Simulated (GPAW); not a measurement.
# Calculated records

### Energy-loss spectra of AgI (Iodargyrite) at finite momentum

Symmetry: P6_3mc, No. 186, hexagonal system. Conventional cell: a = 4.590 Å, b = 4.590 Å, c = 7.520 Å, α = 90.00°, β = 90.00°, γ = 120.00°. Nearest to I lie 4 Ag at 2.78 to 2.82 Å. Nearest to Ag lie 4 I at 2.78 to 2.82 Å. Farther neighbours and most contacts between anions are not listed.

```yaml
method: DFT, PBE, plane-wave PAW (GPAW data sets), scalar-relativistic, RPA, finite momentum transfer (and 3 further levels or steps)
program: GPAW 26.7.0
settings_of_one_run: response mesh 8×8×4, line width 0.15 eV, local field cutoff 50 eV, cutoff 400 eV, momentum 0.198 Å⁻¹, RPA kernel
cost: 4 runs, 20 min in all on 1 thread of Arm Neoverse V2, shared host (the runs of this entry)
notes: The database entry behind the starting cell is an old determination (1935). Spin-orbit coupling is left out although heavy atoms are present. The window ends at 30 eV, and stronger loss can lie above it. Excitons are missing, and the PBE gap shifts the onset of loss.
centre_of_weight_of_the_strongest_loss_peak_in_the_window: 17.2 eV
centre_of_weight_of_the_strongest_loss_peak_in_the_window: 17.7 eV
```

At q = 0.20 Å⁻¹ the loss function has distinct maxima near 12.3 eV, 13.5 eV, 17.4 eV and 19.3 eV.  Heights and fine structure depend on the k-mesh and the broadening typed.

[Machine, clock and banner lines and Python warnings are left out of the logs.]

[Logs are printed without paths, hosts, clocks, repeated set-up lines and the standing remarks that a program may print on its own settings, such as how far it seeks lower states.]

[Hosts, paths, dates, database ids (printed as entryN), source tags and the programs' standing remarks are cut or masked in the printed files.]
